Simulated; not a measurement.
**AlN (F-43m): Hf_Al, q = −1**

How does the lattice of AlN (F-43m) respond to Hf_Al at charge −1, and which states lie at the filling edge? The model is a cell of 54 host atoms with 1 Al taken out and 1 Hf put in.

Program: an electronic-structure code. Level of theory: plane-wave PAW DFT, r2SCAN and PBEsol; relaxation and single points of a defect supercell at fixed charge in a uniform background. Results are calculated unless marked as measured.

**1. Starting point**

The cell holds 54 atoms: 26 Al, 27 N and 1 Hf. Its edges and angles: a = 9.269 Å, b = 9.269 Å, c = 9.269 Å, α = 60.0°, β = 60.0°, γ = 60.0°. It derives from AlN (space group F-43m). Nearest the centre at fractional (0.333, 0.667, 0.667): Hf35 at 0.00 Å, N34 at 1.89 Å, N30 at 1.89 Å, N18 at 1.89 Å, N36 at 1.89 Å, Al23 at 3.09 Å, Al31 at 3.09 Å, Al5 at 3.09 Å. The cell carries charge −1.

As a file:

```xyz
54
Lattice="0.0000 6.5542 6.5542 6.5542 0.0000 6.5542 6.5542 6.5542 0.0000" Properties=species:S:1:pos:R:3 pbc="T T T"
Al    0.0000    0.0000    0.0000
N     1.0924    1.0924    1.0924
Al    2.1847    2.1847    0.0000
N     3.2771    3.2771    1.0924
Al    4.3695    4.3695    0.0000
N     5.4618    5.4618    1.0924
Al    2.1847    0.0000    2.1847
N     3.2771    1.0924    3.2771
Al    4.3695    2.1847    2.1847
N     5.4618    3.2771    3.2771
Al    6.5542    4.3695    2.1847
N     7.6466    5.4618    3.2771
Al    4.3695    0.0000    4.3695
N     5.4618    1.0924    5.4618
Al    6.5542    2.1847    4.3695
N     7.6466    3.2771    5.4618
Al    8.7389    4.3695    4.3695
N     9.8313    5.4618    5.4618
Al    0.0000    2.1847    2.1847
N     1.0924    3.2771    3.2771
Al    2.1847    4.3695    2.1847
N     3.2771    5.4618    3.2771
Al    4.3695    6.5542    2.1847
N     5.4618    7.6466    3.2771
Al    2.1847    2.1847    4.3695
N     3.2771    3.2771    5.4618
Al    4.3695    4.3695    4.3695
N     5.4618    5.4618    5.4618
Al    6.5542    6.5542    4.3695
N     7.6466    7.6466    5.4618
Al    4.3695    2.1847    6.5542
N     5.4618    3.2771    7.6466
Al    6.5542    4.3695    6.5542
N     7.6466    5.4618    7.6466
Hf    8.7389    6.5542    6.5542
N     9.8313    7.6466    7.6466
Al    0.0000    4.3695    4.3695
N     1.0924    5.4618    5.4618
Al    2.1847    6.5542    4.3695
N     3.2771    7.6466    5.4618
Al    4.3695    8.7389    4.3695
N     5.4618    9.8313    5.4618
Al    2.1847    4.3695    6.5542
N     3.2771    5.4618    7.6466
Al    4.3695    6.5542    6.5542
N     5.4618    7.6466    7.6466
Al    6.5542    8.7389    6.5542
N     7.6466    9.8313    7.6466
Al    4.3695    4.3695    8.7389
N     5.4618    5.4618    9.8313
Al    6.5542    6.5542    8.7389
N     7.6466    7.6466    9.8313
Al    8.7389    8.7389    8.7389
N     9.8313    9.8313    9.8313
```

Screening for the image-charge correction: ε∞ = 4.64, ε0 = 8.51, computed on the host (DFPT, PBEsol, on the r2SCAN cell), and a cell off the functional's own equilibrium shifts the ionic part.

The cell's shortest repeat is 9.3 Å.

The run is spin-polarised, with the moment locked to 2 μB.

**2. Relaxation, r2SCAN**

Random displacements of about 0.05 Å break the site symmetry at the start, so that the relaxation can reach a distorted minimum if there is one. Forces are taken at one point at (¼, ¼, ¼). The cell holds 1 electron more than the neutral one, with a uniform background that keeps it neutral on the whole. The moment is locked at 2 μB to get this spin state; other moments, where tried, are runs of their own.

Input file qm1_M2.relax/input.yaml:

```yaml
crystal:
  lattice:
    - [0.0, 6.55418986, 6.55418986]
    - [6.55418986, 0.0, 6.55418986]
    - [6.55418986, 6.55418986, 0.0]
  atoms:
    - { symbol: Al, position: [0.0, 0.0, 0.0] }
    - { symbol: "N", position: [0.08333333, 0.08333333, 0.08333333] }
    - { symbol: Al, position: [0.0, 0.0, 0.33333333] }
    - { symbol: "N", position: [0.08333333, 0.08333333, 0.41666667] }
    - { symbol: Al, position: [0.0, 0.0, 0.66666667] }
    - { symbol: "N", position: [0.08333333, 0.08333333, 0.75] }
    - { symbol: Al, position: [0.0, 0.33333333, 0.0] }
    - { symbol: "N", position: [0.08333333, 0.41666667, 0.08333333] }
    - { symbol: Al, position: [0.0, 0.33333333, 0.33333333] }
    - { symbol: "N", position: [0.08333333, 0.41666667, 0.41666667] }
    - { symbol: Al, position: [0.0, 0.33333333, 0.66666667] }
    - { symbol: "N", position: [0.08333333, 0.41666667, 0.75] }
    - { symbol: Al, position: [0.0, 0.66666667, 0.0] }
    - { symbol: "N", position: [0.08333333, 0.75, 0.08333333] }
    - { symbol: Al, position: [0.0, 0.66666667, 0.33333333] }
    - { symbol: "N", position: [0.08333333, 0.75, 0.41666667] }
    - { symbol: Al, position: [0.0, 0.66666667, 0.66666667] }
    - { symbol: "N", position: [0.08333333, 0.75, 0.75] }
    - { symbol: Al, position: [0.33333333, 0.0, 0.0] }
    - { symbol: "N", position: [0.41666667, 0.08333333, 0.08333333] }
    - { symbol: Al, position: [0.33333333, 0.0, 0.33333333] }
    - { symbol: "N", position: [0.41666667, 0.08333333, 0.41666667] }
    - { symbol: Al, position: [0.33333333, 0.0, 0.66666667] }
    - { symbol: "N", position: [0.41666667, 0.08333333, 0.75] }
    - { symbol: Al, position: [0.33333333, 0.33333333, 0.0] }
    - { symbol: "N", position: [0.41666667, 0.41666667, 0.08333333] }
    - { symbol: Al, position: [0.33333333, 0.33333333, 0.33333333] }
    - { symbol: "N", position: [0.41666667, 0.41666667, 0.41666667] }
    - { symbol: Al, position: [0.33333333, 0.33333333, 0.66666667] }
    - { symbol: "N", position: [0.41666667, 0.41666667, 0.75] }
    - { symbol: Al, position: [0.33333333, 0.66666667, 0.0] }
    - { symbol: "N", position: [0.41666667, 0.75, 0.08333333] }
    - { symbol: Al, position: [0.33333333, 0.66666667, 0.33333333] }
    - { symbol: "N", position: [0.41666667, 0.75, 0.41666667] }
    - { symbol: Hf, position: [0.33333333, 0.66666667, 0.66666667] }
    - { symbol: "N", position: [0.41666667, 0.75, 0.75] }
    - { symbol: Al, position: [0.66666667, 0.0, 0.0] }
    - { symbol: "N", position: [0.75, 0.08333333, 0.08333333] }
    - { symbol: Al, position: [0.66666667, 0.0, 0.33333333] }
    - { symbol: "N", position: [0.75, 0.08333333, 0.41666667] }
    - { symbol: Al, position: [0.66666667, 0.0, 0.66666667] }
    - { symbol: "N", position: [0.75, 0.08333333, 0.75] }
    - { symbol: Al, position: [0.66666667, 0.33333333, 0.0] }
    - { symbol: "N", position: [0.75, 0.41666667, 0.08333333] }
    - { symbol: Al, position: [0.66666667, 0.33333333, 0.33333333] }
    - { symbol: "N", position: [0.75, 0.41666667, 0.41666667] }
    - { symbol: Al, position: [0.66666667, 0.33333333, 0.66666667] }
    - { symbol: "N", position: [0.75, 0.41666667, 0.75] }
    - { symbol: Al, position: [0.66666667, 0.66666667, 0.0] }
    - { symbol: "N", position: [0.75, 0.75, 0.08333333] }
    - { symbol: Al, position: [0.66666667, 0.66666667, 0.33333333] }
    - { symbol: "N", position: [0.75, 0.75, 0.41666667] }
    - { symbol: Al, position: [0.66666667, 0.66666667, 0.66666667] }
    - { symbol: "N", position: [0.75, 0.75, 0.75] }
  host:
    repeats: [3, 3, 3]
    atoms:
      - { symbol: Al, position: [0.0, 0.0, 0.0] }
      - { symbol: "N", position: [0.25, 0.25, 0.25] }
total_charge: -1
basis:
  ecutwfc: 500
  xc_grid: 2
hamiltonian:
  xc: r2scan
  pseudopotentials: { kind: paw, paw: { folder: soft_1 } }
kpoints:
  mp_grid: { grid: [1, 1, 1], shift: [0.25, 0.25, 0.25] }
magnetization:
  spin_polarized: true
  initial_magnetization: 2
  spin_locking: { lock_magnetization: hard }
scf:
  occupations: { method: fixed }
  max_iter: 60
output:
  forces: true
  charged_corrections:
    epsilon: 4.64
    static_epsilon: 8.51
    defect_position: [0.333333, 0.666667, 0.666667]
relax:
  f_tol: 0.02
  max_steps: 80
  random_displacement: { amplitude: 0.05, seed: 5152 }
checkpoint:
  write: "../qm1_M2.relax.run"
  compress: false
  write_wavefunctions: true
  write_every: 100000
```

Command:

```sh
dft run input.yaml --threads 4 --pin off --max-ram 7536MiB --backend cpu --events-out ev --progress --plain --runs-dir out
```

Numbers of over 12 decimals in the logs are rounded to 6 here.

Log:

```text
[... repeated set-up lines and file paths are left out, and long positions are rounded to six places ...]
Warning: This run holds its total moment fixed (magnetization.spin_locking.lock_magnetization: hard) and mixes its density by anderson or broyden (scf.mixing.algorithm, typed or taken by auto). [...]
Engine: dft, x86_64-unknown-linux-gnu
Pseudopotentials: kind: paw
Pseudopotential: Al, paw, valence charge 3, recommended cutoff 500 eV (meta_gga), soft_1/Al.paw
Pseudopotential: N, paw, valence charge 5, recommended cutoff 500 eV (meta_gga), soft_1/N.paw
Pseudopotential: Hf, paw, valence charge 26, recommended cutoff 500 eV (meta_gga), soft_1/Hf.paw
Functional definition: r2SCAN
  parameter k0 = 0.174
  parameter k1 = 0.065
  parameter a1 = 4.9479
  exchange = r2scan_x(k0 = k0, k1 = k1, a1 = a1)
  correlation = r2scan_c
Crystal: 54 atoms, lattice volume = 563.102 Å³
Basis set: ecut = 500 eV, 14331 PW (Γ), exchange–correlation on 144×144×144 points (8 copies of the dense FFT grid, shifted against one another)
Bands: 175, of which v1, the nominal top of the filled ones, is band 120 counted from 1 (119 counted from 0)
Symmetry: 1 space group operations
k-points: 1
Non-local potential: Al, projectors of the file, l = 0: 2, l = 1: 2, l = 2: 1
Non-local potential: N, projectors of the file, l = 0: 2, l = 1: 2, l = 2: 1
Non-local potential: Hf, projectors of the file, l = 0: 3, l = 1: 2, l = 2: 2, l = 3: 3
PAW form: soft (Blöchl's): semilocal exchange-correlation on the pseudo side does not see the compensation charge
PAW frozen core: Al, regenerated for the run's functional (the file was generated under x = pbe(κ = 0.804, μ = 0.219515), c = pbe(β = 0.066725))
PAW frozen core: N, regenerated for the run's functional (the file was generated under x = pbe(κ = 0.804, μ = 0.219515), c = pbe(β = 0.066725))
PAW frozen core: Hf, regenerated for the run's functional (the file was generated under x = pbe(κ = 0.804, μ = 0.219515), c = pbe(β = 0.066725))
PAW one-centre angular grid: Al, 302 points (default); XC on 160 Gauss nodes
PAW one-centre angular grid: N, 302 points (default); XC on 160 Gauss nodes
PAW one-centre angular grid: Hf, 974 points (default); XC on 224 Gauss nodes
Initial density: superposition of atomic densities (chi_scale 0.1, normalization cell, long waves kept (reshape's long-wave potential 0.42 eV rms))
Starting moments: Σ|m| = 2 μB on 54 of 54 sites
Initial wavefunctions: pseudopotential atomic-orbital guess
Functional: x = r2scan, c = r2scan; τ floored in thin density (d = 2e-4 eV/Å³)
SCF iter   1: F=—  HF=-40280.200786 eV  |F-HF|=—  |Δ(HF+E_count)|=         —  Δρ=7.20e-2 (↑7.20e-2 ↓6.66e-2)  dr2=1.76e2  dr2_τ=4.16e0  dr2_m=6.33e-1  M=2.000 μB ∫|m|=2.019 μB  β_m=1.20  ethr=3.10e-3  ⟨swp⟩=4.0  Hψ=1174  notcnv=0  defer=102
preconditioner: auto → Resta (q_TF=auto, 2.367 Å⁻¹)  ε∞=3.3  [insulator: Δε(μ)=1.070 eV  Ē_g=15.794 eV  n_scr=136 (ndim 8)  ℏωp=23.8 eV  f_vac=0.000  ε∞_Penn≈3.3]
spin=Collinear: Resta preconditioning applied to the charge; magnetization (m = ρ↑ − ρ↓) channel mixes plain (no charge-response kernel on spin).
SCF iter   2: F=—  HF=-40246.288031 eV  |F-HF|=—  |Δ(HF+E_count)|=    3.39e1  Δρ=3.89e-2 (↑3.59e-2 ↓3.89e-2)  dr2=5.20e1  dr2_τ=3.13e-1  dr2_m=6.74e-2  M=2.000 μB ∫|m|=2.081 μB  β_m=1.20  ethr=3.10e-3  ⟨swp⟩=3.0  Hψ=712  notcnv=0  defer=103  κ⁻¹=1.0e0(r=1)
SCF iter   3: F=—  HF=-40240.329137 eV  |F-HF|=—  |Δ(HF+E_count)|=    5.96e0  Δρ=2.04e-2 (↑2.04e-2 ↓1.76e-2)  dr2=4.91e0  dr2_τ=1.19e-1  dr2_m=2.57e-1  M=2.000 μB ∫|m|=2.243 μB  β_m=1.20  ethr=3.10e-3  ⟨swp⟩=3.0  Hψ=630  notcnv=0  defer=104  κ⁻¹=7.6e-2(r=2)
SCF iter   4: F=—  HF=-40241.185963 eV  |F-HF|=—  |Δ(HF+E_count)|=   8.57e-1  Δρ=1.38e-2 (↑1.38e-2 ↓1.36e-2)  dr2=2.71e0  dr2_τ=2.91e-2  dr2_m=7.38e-3  M=2.000 μB ∫|m|=2.149 μB  β_m=1.20  ethr=2.05e-3  ⟨swp⟩=2.0  Hψ=617  notcnv=0  defer=99  κ⁻¹=7.4e-3(r=3)
SCF iter   5: F=—  HF=-40241.371892 eV  |F-HF|=—  |Δ(HF+E_count)|=   1.86e-1  Δρ=6.47e-3 (↑6.32e-3 ↓6.47e-3)  dr2=5.51e-1  dr2_τ=1.19e-2  dr2_m=5.78e-3  M=2.000 μB ∫|m|=2.220 μB  β_m=1.20  ethr=1.13e-3  ⟨swp⟩=2.5  Hψ=559  notcnv=0  defer=104  κ⁻¹=2.3e-3(r=4)
SCF iter   6: F=—  HF=-40241.471207 eV  |F-HF|=—  |Δ(HF+E_count)|=   9.93e-2  Δρ=2.55e-3 (↑2.41e-3 ↓2.55e-3)  dr2=1.20e-1  dr2_τ=1.21e-3  dr2_m=2.86e-3  M=2.000 μB ∫|m|=2.184 μB  β_m=1.20  ethr=2.30e-4  ⟨swp⟩=2.0  Hψ=552  notcnv=0  defer=106  κ⁻¹=8.5e-4(r=5)
SCF iter   7: F=—  HF=-40241.480111 eV  |F-HF|=—  |Δ(HF+E_count)|=   8.90e-3  Δρ=1.31e-3 (↑1.31e-3 ↓1.10e-3)  dr2=4.72e-2  dr2_τ=2.23e-4  dr2_m=3.74e-4  M=2.000 μB ∫|m|=2.175 μB  β_m=1.20  ethr=5.02e-5  ⟨swp⟩=3.5  Hψ=426  notcnv=0  defer=106  κ⁻¹=1.6e-4(r=6)
SCF iter   8: F=—  HF=-40241.482611 eV  |F-HF|=—  |Δ(HF+E_count)|=   2.50e-3  Δρ=8.80e-4 (↑8.80e-4 ↓7.82e-4)  dr2=2.78e-2  dr2_τ=8.83e-5  dr2_m=1.40e-4  M=2.000 μB ∫|m|=2.182 μB  β_m=1.20  ethr=1.97e-5  ⟨swp⟩=3.5  Hψ=420  notcnv=0  defer=106  κ⁻¹=3.5e-5(r=7)
SCF iter   9: F=—  HF=-40241.483535 eV  |F-HF|=—  |Δ(HF+E_count)|=   9.23e-4  Δρ=4.42e-4 (↑3.71e-4 ↓4.42e-4)  dr2=5.49e-3  dr2_τ=2.22e-5  dr2_m=6.41e-5  M=2.000 μB ∫|m|=2.183 μB  β_m=1.20  ethr=1.16e-5  ⟨swp⟩=3.5  Hψ=501  notcnv=0  defer=106  κ⁻¹=7.9e-6(r=8)
[...]
relax step   6: F+E_penalty+E_count = -40245.06494678 eV  Δ(F+E_penalty+E_count) = -1.372e-3 eV  max|allowed force component| = 2.390e-2 eV/Å  Δτ_max = 0.0067 Å  (7 SCF iters, dr2 threshold 5.56e-7 eV, accepted)
[...]
relax step   7: F+E_penalty+E_count = -40245.06505298 eV  Δ(F+E_penalty+E_count) = -1.062e-4 eV  max|allowed force component| = 6.518e-3 eV/Å  Δτ_max = 0.0014 Å  (6 SCF iters, accepted)
NSCF: frozen V_eff on 1 k-points
the band table was solved once a step of the walk had ended and its energy, with any forces and stress, was formed, with the checks that follow a solve (1903 applications of the Hamiltonian). They found nothing against the state; [...]
iter 1 solved again at ethr=1.28e-11 eV; its pass at ethr=3.10e-3 eV (dr2=3.07e-8 eV) is discarded
SCF iter   1: F=—  HF=-40245.065053 eV  |F-HF|=—  |Δ(HF+E_count)|=         —  Δρ=1.44e-6 (↑1.35e-6 ↓1.44e-6)  dr2=3.08e-8  dr2_τ=4.31e-10  dr2_m=3.42e-10  M=2.000 μB ∫|m|=2.104 μB  β_m=1.20  ethr=1.28e-11  ⟨swp⟩=1.0  Hψ=978  notcnv=0
SCF iter   2: F=-40245.065053 eV  HF=-40245.065053 eV  |F-HF|=3.49e-9  |Δ(HF+E_count)|=   2.50e-9  Δρ=9.34e-7 (↑9.27e-7 ↓9.34e-7)  dr2=1.40e-8  dr2_τ=1.30e-10  dr2_m=1.03e-11  M=2.000 μB ∫|m|=2.104 μB  ethr=1.28e-11  ⟨swp⟩=2.5  Hψ=600  notcnv=0
SCF 8 converged in 2 iterations: F = -40245.065053 eV  dr2 = 1.40e-8
NSCF: frozen V_eff on 1 k-points
the band table was solved once a step of the walk had ended and its energy, with any forces and stress, was formed, with the checks that follow a solve (1336 applications of the Hamiltonian). They found nothing against the state; [...]
SCF converged after 2 iterations
Stability not checked: this state was not tested for a lower state beside it, because the mixer in use, unlike msr1, does not test its closes by its own steps (another_mixer; see scf.mixing.algorithm and scf.lower_state_search)
Magnetization: 2.0000 μB (121.0000 up, 119.0000 down)
Absolute magnetization: 2.1068 μB (∫|ρ↑−ρ↓|, with the PAW one-centre terms)
Spin contamination: 0.0066 ħ² per cell (⟨S²⟩ above its minimum at these occupations)
Per-site moments (μB) at R_I (Å): [(0.00269759, 0.773349), (0.00167913, 0.777372), (0.00152022, 0.771822), [... 51 left out ...]
Free energy (F): -40245.065053 eV
Harris-Foulkes:  -40245.065053 eV  (|F-HF|=3.49e-9)
Internal energy: -40245.065053 eV  (E = F + TS)
E sigma→0 (E₀):  -40245.065053 eV
Fermi energy:    11.020840 (↑ 11.020840, ↓ 7.201154) eV
--- Per-component energies (eV) ---
  E_band       = 181.102627
  E_kinetic    = 4684.926922
  E_local      = -15789.993645  (includes V_loc(G=0)·N_el)
  E_nonlocal   = 1229.702206
  E_hartree    = 7030.830276
  E_xc         = -2831.284534
  E_vxc        = -3452.232863  (∫ρ·V_xc dr)
  E_paw        = -23587.389756  (= ΣΔE_a)
  E_vpaw       = -736.318036  (= ΣTr[D̂ρ^β])
  E_aug_tail   = -0.000085  (compensation charges beyond the density's cutoff)
  E_vtau       = 183.357107  (kinetic-family band-sum trace: ∫τ·v_τ [+ j·A + Jᵃ·Aᵃ] dr)
  E_ewald      = -10979.816930
  E_core_change = -2.039506  (= ΣΔE_core)
  E_smearing   = -0.000000  (= −TS)
  E_closure    = 0.000000  (closes the sum)
  E_deformation_potential = -17.769114  (in the stress; not in F)
  Σ components = -40245.065053   (vs F -40245.065053, Δ=0.00e0)
--- Forces (eV/Å), atoms counted from 1 ---
  atom   1  Al    -0.00206548     0.00113169    -0.00040868
  atom   2  N      0.00091707    -0.00120448    -0.00123522
  [... 2 atoms left out ...]
  atom   5  Al     0.00216113    -0.00469794    -0.00164399
  [... 7 atoms left out ...]
  atom  13  Al     0.00345173    -0.00088544    -0.00531474
  [... 4 atoms left out ...]
  atom  18  N     -0.00151102     0.00329300     0.00499498
  [... 4 atoms left out ...]
  atom  23  Al     0.00003144     0.00213314     0.00225505
  [... 6 atoms left out ...]
  atom  30  N      0.00015062     0.00239367     0.00145899
  atom  31  Al    -0.00062408     0.00293585     0.00282646
  [... 2 atoms left out ...]
  atom  34  N     -0.00154243    -0.00228898     0.00428310
  atom  35  Hf    -0.00454371    -0.00574594    -0.00657703
  atom  36  N      0.00158429     0.00175375     0.00279302
  [... 16 atoms left out ...]
  atom  53  Al     0.00128162    -0.00267426    -0.00308166
  [... 1 atom left out ...]
  max |Σ_I F_I| component: 1.05e-3 eV/Å
--- Charged-cell corrections in eV (Makov–Payne, q = -1.000 e, ε = 8.510) ---
  F (periodic)     = -40245.065053  (uncorrected; the corrections below are reported, never added to it)
  E_corr1          = +0.295917  (monopole, q²α_M/2εL)
  F Makov-Payne    = -40244.769136  (F + E_corr1; no measured alignment; for a localised charge, not one spread in a band: unchecked)
  no potential alignment in this run, which stands beside a crystal: run the host's input off dft write-host-input, and read the two finished runs by dft place-levels (neither reads a slab, a wire or a sheet, whose cell leaves a vacuum)
--- Band table (eV) ---
  k-point 0 ↑: bands = ["-53.6415", "-22.0164", "-21.9156", "-21.8125", [... 167 left out ...] "18.6612", "18.7715", "18.8459", "18.9640"]
  k-point 0 ↓: bands = ["-53.4849", "-21.8984", "-21.7186", "-21.4757", [... 167 left out ...] "18.6988", "18.9191", "19.0254", "19.0462"]
--- Relaxed structure (7 steps of the walk, 7 accepted, 0 SCFs on fresh bases) ---
  F+E_penalty+E_count = -40245.06505298 eV   max|allowed force component| = 6.518e-3 eV/Å
  atoms:
    - { symbol: Al, position: [-0.001100, 0.001966, 0.000987] }
    - { symbol: N, position: [0.084424, 0.083735, 0.082796] }
    [... 2 atoms left out ...]
    - { symbol: Al, position: [0.006618, 0.002152, 0.661393] }
    [... 7 atoms left out ...]
    - { symbol: Al, position: [0.006619, 0.662354, 0.001183] }
    [... 4 atoms left out ...]
    - { symbol: N, position: [0.057150, 0.757776, 0.756823] }
    [... 4 atoms left out ...]
    - { symbol: Al, position: [0.330467, 0.001852, 0.661283] }
    [... 6 atoms left out ...]
    - { symbol: N, position: [0.427390, 0.397940, 0.748478] }
    - { symbol: Al, position: [0.330452, 0.662243, 0.000899] }
    [... 2 atoms left out ...]
    - { symbol: N, position: [0.427391, 0.749388, 0.397026] }
    - { symbol: Hf, position: [0.324367, 0.676413, 0.675463] }
    - { symbol: N, position: [0.429962, 0.756834, 0.755888] }
    [... 16 atoms left out ...]
    - { symbol: Al, position: [0.672381, 0.667031, 0.666082] }
    [... 1 atom left out ...]
```

Elapsed: 2.6 min, on 4 threads of Intel Xeon Platinum 8259CL at 2.50GHz (Skylake/Cascade Lake), shared host; peak memory 2 GiB.

Step by step:

| step | energy less that of the first step (eV) | largest force component (eV/Å) |
| --- | --- | --- |
| 1 | 0.0000 | 4.4461 |
| 2 | -2.5954 | 1.8784 |
| 3 | -3.2730 | 2.6680 |
| 4 | -3.5471 | 0.8897 |
| 5 | -3.5795 | 0.0943 |
| 6 | -3.5808 | 0.0239 |
| 7 | -3.5809 | 0.0065 |

The atoms that moved most (Å, from the sites as typed, ahead of the random displacement, the mean shift of all atoms taken out):

| atom | dx | dy | dz | length |
| --- | --- | --- | --- | --- |
| N18 | 0.098 | -0.127 | -0.127 | 0.204 |
| N36 | 0.086 | 0.126 | 0.126 | 0.198 |
| N30 | -0.130 | 0.061 | -0.058 | 0.155 |
| N34 | -0.130 | -0.058 | 0.060 | 0.155 |
| Hf35 | 0.124 | -0.001 | -0.001 | 0.124 |
| Al31 | -0.021 | -0.013 | -0.054 | 0.059 |
| Al23 | -0.021 | -0.054 | -0.013 | 0.059 |
| N6 | 0.058 | -0.003 | 0.003 | 0.058 |

The largest force component ends at 0.0065 eV/Å, within the tolerance of 0.02 eV/Å. The energy fell by 3.58 eV, counted from the randomly displaced start.

Neighbours of Hf35 at the end:

| atom | distance (Å) |
| --- | --- |
| N36 | 2.021 |
| N18 | 2.026 |
| N34 | 2.113 |
| N30 | 2.114 |
| Al31 | 2.981 |
| Al23 | 2.981 |
| Al13 | 2.984 |
| Al5 | 2.984 |

[end of part 1 of 2]

[Logs are printed without paths, hosts, clocks, repeated set-up lines and the standing remarks that a program may print on its own settings, such as how far it seeks lower states.]

[Hosts, paths, dates, database ids (printed as entryN), source tags and the programs' standing remarks are cut or masked in the printed files.]

[A defect's name tells the site on which it was built; relaxed atoms can leave that site.]

[For some hosts the program warned that the k-mesh of the response run may be too coarse for force constants and the static dielectric constant; such warnings are not shown here.]
